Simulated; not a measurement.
**Optical response of a layer of SbP (model structure)**

Aim: how much light one layer of SbP (model structure) absorbs, and at which energies. The structure is a model built here, which may or may not match a known phase.

Method: DFT, PBE, plane-wave PAW, default files, scalar-relativistic, independent-particle optical response without local fields.

Most raw output is cut from this account.

## Step 1: Starting point

The cell holds 2 atoms: 1 Sb and 1 P. Cell: a = 3.895 Å, b = 3.895 Å, c = 26.468 Å, α = 90.0°, β = 90.0°, γ = 60.0°. All As replaced by P in a single layer of SbAs. Vacuum lies along c. The height across the vacuum is the one that the program set for its solve, not the one typed.

## Step 2: Relaxation

Spectra hang on bond lengths, so the cell is first brought to its minimum.

This step: DFT, PBE, plane-wave PAW, default files, scalar-relativistic, relaxation.

File input.yaml:

```yaml
crystal:
  lattice:
    - [3.89524752, 0.0, 0.0]
    - [1.94762376, 3.37338332, 0.0]
    - [0.0, 0.0, 17.39222307]
  atoms:
    - { symbol: Sb, position: [0.66666667, 0.66666667, 0.53834886] }
    - { symbol: P, position: [0.0, 0.0, 0.46165114] }
  periodic: [true, true, false]
kpoints:
  mp_grid: { grid: [8, 8, 1] }
scf:
  occupations: { method: fermi_dirac, width: 0.05 }
hamiltonian:
  xc: pbe
  pseudopotentials: { kind: paw }
output:
  forces: true
  stress: true
relax:
  f_tol: 0.02
  max_steps: 50
  cell: {}
```

On the command line:

```console
dft run input.yaml --threads 4 --pin off --max-ram 8192MiB --backend cpu --events-out ev --progress --plain --runs-dir out
```

It took 3.9 s on 4 threads of AMD EPYC 9R45, shared host; peak memory 0.57 GiB; 14 s of CPU time.

With the open boundary the program solves in a cell lengthened to 26.5 Å along the normal; volumes below are of that cell.

Relaxation path:

```
step  energy less that of the first step (eV)  largest force component (eV/Å)  volume (Å³)
   1                                   0.0000                          0.4996       347.79
   2                                   0.0312                          1.5063       323.87
   3                                  -0.0580                          0.1059       336.02
   4                                  -0.0778                          0.1082       327.31
   5                                  -0.0842                          0.0153       320.01
  6*                                  -0.0835                          0.0150       320.01
```

Relaxation steps marked * repeat the geometry before them on a plane-wave basis chosen anew for their cell, so energy and pressure can jump there. Relaxation step 2 was tried and not accepted.

Forces are held to the 6 operations that the run works with; a distortion that breaks them can't arise in this run.

```
cell as run  before  after  change
      a (Å)   3.895  3.736  -4.1 %
      b (Å)   3.895  3.736  -4.1 %
```

The atoms that moved most (Å, along periodic axes as changes of fractional coordinates times the final cell, across vacuum about the mean position):

```
atom     dx     dy      dz  length
 Sb1  0.000  0.000   0.050   0.050
  P2  0.000  0.000  -0.050   0.050
```

Final coordinates:

```cif
data_structure
_symmetry_space_group_name_H-M 'P 1'
_symmetry_Int_Tables_number 1
_cell_length_a 3.7364
_cell_length_b 3.7364
_cell_length_c 26.4679
_cell_angle_alpha 90.000
_cell_angle_beta 90.000
_cell_angle_gamma 60.000
_cell_volume 320.01
loop_
_atom_site_label
_atom_site_type_symbol
_atom_site_fract_x
_atom_site_fract_y
_atom_site_fract_z
_atom_site_occupancy
Sb1 Sb 0.66667 0.66667 0.35563 1
P2 P 0.00000 0.00000 0.30148 1
```

The relaxation ends with a largest force component of 0.015 eV/Å.

## Step 3: Ground state and bands

The self-consistent density comes first; it also tells whether there is a gap, which decides the occupations and the need for a Drude term.

This step: DFT, PBE, plane-wave PAW, default files, scalar-relativistic, ground state.

File input.yaml:

```yaml
crystal:
  lattice:
    - [3.736423829, 0.0, 0.0]
    - [1.8682119145, 3.2358379552, 0.0]
    - [0.0, 0.0, 26.4678877104]
  atoms:
    - { symbol: Sb, position: [0.6666666667, 0.6666666667, 0.3556309738] }
    - { symbol: P, position: [0.0, 0.0, 0.3014756023] }
  periodic: [true, true, false]
kpoints:
  mp_grid: { grid: [8, 8, 1] }
  band_path:
    path:
      - [0.0, 0.0, 0.0]
      - [0.0, -0.5, 0.0]
      - [0.33333333, -0.33333333, 0.0]
      - [0.0, 0.0, 0.0]
    npoints: 20
scf:
  occupations: { method: fermi_dirac, width: 0.05 }
  n_extra_bands: 6
hamiltonian:
  xc: pbe
  pseudopotentials: { kind: paw }
output:
  forces: true
  stress: true
  populations: true
  write_bands: true
```

Elapsed: 1.9 s, on 4 threads; peak memory 0.62 GiB; 7.1 s of CPU time.

This step gave:

* free energy: -7239.8917 eV
* Fermi energy: -4.727 eV
* gap by band count: 1.781 eV
* electrons: 20
* symmetry operations: 6
* gap on the path: 1.745 eV
* least direct gap on the path: 2.044 eV

There is a gap, 1.75 eV on the path, so no carriers' term is needed. The cell is left with forces up to 0.02 eV/Å after its relaxation.

Electronic bands along the path, in eV, zero at the Fermi level; v1 is the highest filled band, c1 the lowest empty one:

```
  point     v4     v3     v2     v1    c1    c2    c3    c4
      Γ  -6.98  -1.18  -0.87  -0.87  1.45  2.81  2.81  3.87
halfway  -7.06  -3.73  -1.87  -1.03  1.07  3.37  3.60  4.70
      M  -8.77  -3.78  -2.53  -2.08  1.07  2.38  3.64  5.11
halfway  -8.84  -4.21  -2.98  -2.06  1.62  2.93  3.28  5.53
      K  -9.17  -4.84  -2.63  -2.29  1.11  3.24  4.08  6.84
halfway  -7.20  -3.73  -2.84  -1.02  1.92  2.78  3.75  4.96
      Γ  -6.98  -1.18  -0.87  -0.87  1.45  2.81  2.81  3.87
```

## Step 4: Spectrum

With the density converged, the vertical transitions are summed over the zone.

This step: DFT, PBE, plane-wave PAW, default files, scalar-relativistic, independent-particle optical response without local fields.

input.yaml, the sections that differ from step 3:

```yaml
kpoints:
  mp_grid: { grid: [8, 8, 1] }
scf:
  occupations: { method: fixed }
output:
  optics:
    e_range: [0, 10]
    de: 0.05
    sigma: 0.1
    nscf_kmesh: { grid: [15, 15, 1] }
    bands: { spectra_wanted_up_to: 10 }
# crystal, hamiltonian: as in step 3
```

It took 8.5 s on 4 threads; peak memory 1.1 GiB.

Numbers from this step:

| Quantity | Value |
| --- | --- |
| static polarisability along x | 4.906 Å |
| onset (0.5 % absorbance, or the direct gap if higher) | 2.056 eV |
| strongest absorbance peak | 3.250 eV |
| peak absorbance | 24.42 % |
| least direct gap on the mesh | 2.056 eV |
| bands summed | 36 |
| spectra valid up to | 14.10 eV |
| program's estimate of the k-sum error in Im epsilon | 0.06 % |
| electrons in the f-sum | 10.36 |

The absorbance of the free sheet, E ∥ x or y has structure finer than the step of the table below, so its rows give means over 0.5 eV, whole bins alone (the curve runs from 0 to 10 eV). Peaks (eV: height): 3.25: 24.4, 4.30: 16.8, 5.25: 13.6.

Table of absorbance of the free sheet, E ∥ x or y by photon energy; means over each step:

```
photon energy (eV)  absorbance of the free sheet, E ∥ x or y (%)
               1.5                                             0
               2.0                                          1.71
               2.5                                          6.45
               3.0                                          18.4
               3.5                                          19.8
               4.0                                          14.7
               4.5                                          13.4
               5.0                                          11.8
               5.5                                          9.80
               6.0                                          5.08
               6.5                                          4.00
               7.0                                          4.78
               7.5                                          4.68
               8.0                                          3.41
               8.5                                          2.91
               9.0                                          3.15
               9.5                                          3.89
```

The Im polarisability per area, E ∥ x or y by photon energy; read off at these points:

photon energy (eV), Im polarisability per area, E ∥ x or y (Å) and a bar:
```
     1.50        0.0 
     2.00        0.9 ##
     2.50        4.5 ########
     3.00       14.7 ##########################
     3.10       16.9 ##############################
     3.50        9.9 ##################
     4.00        6.3 ###########
     4.30        7.4 #############
     4.50        4.8 #########
     5.00        4.4 ########
     5.50        3.0 #####
     6.00        1.5 ###
     6.50        1.0 ##
     7.00        1.0 ##
     7.50        0.9 ##
     8.00        0.6 #
     8.50        0.5 #
     9.00        0.5 #
     9.50        0.7 #
    10.00        0.5 #
```

Table of Re polarisability per area, E ∥ x or y by photon energy:

photon energy (eV), Re polarisability per area, E ∥ x or y (Å) and a bar from the least value:
```
      0.0        4.9 ################
      0.5        5.0 #################
      1.0        5.4 #################
      1.5        6.3 ###################
      2.0        9.5 #########################
      2.5        8.7 #######################
      3.0       12.3 ##############################
      3.5       -2.2 ###
      4.0       -2.9 ##
      4.5       -3.2 #
      5.0       -2.0 ###
      5.5       -3.9 
      6.0       -2.8 ##
      6.5       -2.0 ####
      7.0       -1.3 #####
      7.5       -1.6 ####
      8.0       -1.4 #####
      8.5       -1.2 #####
      9.0       -0.9 ######
      9.5       -1.1 #####
     10.0       -0.9 #####
```

## Step 5: Static response with local fields

A static field by perturbation theory: the induced potential is included, and the Born charges come with it.

This step: DFT, PBE, plane-wave PAW, default files, scalar-relativistic, static field response by perturbation theory with local fields.

input.yaml, as its differences from that of step 4:

```diff
@@ -16,8 +16,2 @@
   pseudopotentials: { kind: paw }
-output:
-  optics:
-    e_range: [0, 10]
-    de: 0.05
-    sigma: 0.1
-    nscf_kmesh: { grid: [15, 15, 1] }
-    bands: { spectra_wanted_up_to: 10 }
+dielectric: {}
```

Elapsed: 13 s, on 4 threads; peak memory 0.97 GiB.

Numbers from this step:

| Quantity | Value |
| --- | --- |
| static polarisability along x | 4.490 Å |

Polarisability per area with local fields (Å):

```
4.49 0.00 0.00
0.00 4.49 0.00
0.00 0.00 0.33
```

Diagonal elements. Born, by row:

```
atom  Z*xx (e)  Z*yy (e)  Z*zz (e)
 Sb1       1.4       1.4      0.04
  P2      -1.4      -1.4     -0.04
```

The principal values of the polarisability per area with local fields are 0.33, 4.49 and 4.49 Å.

## Step 6: Outcome

| Property | Result |
| --- | --- |
| gap on the path | 1.75 eV |
| least direct gap on the path | 2.04 eV |
| static polarisability along x | 4.91 Å |
| onset (0.5 % absorbance, or the direct gap if higher) | 2.06 eV |
| strongest absorbance peak | 3.25 eV |
| peak absorbance | 24.4 % |
| static polarisability along x (static response with local fields) | 4.49 Å |

What this shows: At this level (PBE, independent particles) the SbP sheet has a static in-plane polarisability of 4.91 Å (4.49 Å with local fields) and absorbs 4.5 % of green light at normal incidence. The gap is indirect (1.75 eV), so absorption without phonons can begin only at the direct gap of 2.04 eV. Lines 0.1 eV wide carry a tail of absorption under the direct gap, past the threshold already at 1.96 eV. In the base run the highest peak of the absorbance is 24.4 % of normally incident light, at 3.25 eV (E ∥ x, up to 10 eV). With local fields and the functional's kernel the static response is 4.49 against 4.91 for independent particles (-8 %). In the base spectrum excitons and phonon-assisted transitions are missing, and so are local fields; PBE gaps are as a rule too small, which pulls the onset down and the polarisability up. In the base run ε includes the program's bounded estimate of what the bands above those summed add. Spin-orbit coupling is left out although heavy atoms are present. In the base run the cell is 26.5 Å high, and the in-plane polarisability is (ε − 1) times that height over 4π; a run in another cell uses its own height.

[Logs are printed without paths, hosts, clocks, repeated set-up lines and the standing remarks that a program may print on its own settings, such as how far it seeks lower states.]

[Hosts, paths, dates, database ids (printed as entryN), source tags and the programs' standing remarks are cut or masked in the printed files.]
